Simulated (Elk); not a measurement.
An input for Elk 11.2.3 (patched build) (RbCdF3 (Pm-3m)):

```
tasks
  185
  186
  187

xctype
  3

rgkmax
  8.5

gmaxvr
  18.0

lmaxapw
  10

lmaxo
  8

nxlo
  2

lorbcnd
  .true.

autolinengy
  .true.

tshift
  .false.

ngridk
  4 4 4

vkloff
  0.05 0.15 0.25

nempty
  10

swidth
  0.00551

scissor
  0.13441

gmaxrf
  2.5

wplot
  342 100 0
  0.0 0.6286

optcomp
  1 1
  2 2
  3 3

nvbse
  4

ncbse
  4

sppath
  './'

avec
  8.3620016864 0.0000000000 0.0000000000
  0.0000000000 8.3620016864 0.0000000000
  0.0000000000 0.0000000000 8.3620016864

atoms
  3
  'Rb.in'
  1
  0.0000000000 0.0000000000 0.0000000000
  'Cd.in'
  1
  0.5000000000 0.5000000000 0.5000000000
  'F.in'
  3
  0.0000000000 0.5000000000 0.5000000000
  0.5000000000 0.0000000000 0.5000000000
  0.5000000000 0.5000000000 0.0000000000
```

```sh
OMP_NUM_THREADS=4 elk > log
```

Estimate wall time and host memory on 4 threads of Arm Neoverse V1, shared host.

It took 4.1 min; on shared hardware allow 2.1 min to 8.2 min. Peak host memory was 0.38 GiB.

The kernel grows as the square of the matrix size, and full diagonalisation as its cube.

[Paths, hosts, dates, memory and timing lines, banners, echoed tables and standing remarks are left out of the program output.]

[Logs are printed without paths, hosts, clocks, repeated set-up lines and the standing remarks that a program may print on its own settings, such as how far it seeks lower states.]

[Runs of the session that timed out or met a known fault of the program may be left out.]

[Hosts, paths, dates, database ids (printed as entryN), source tags and the programs' standing remarks are cut or masked in the printed files.]
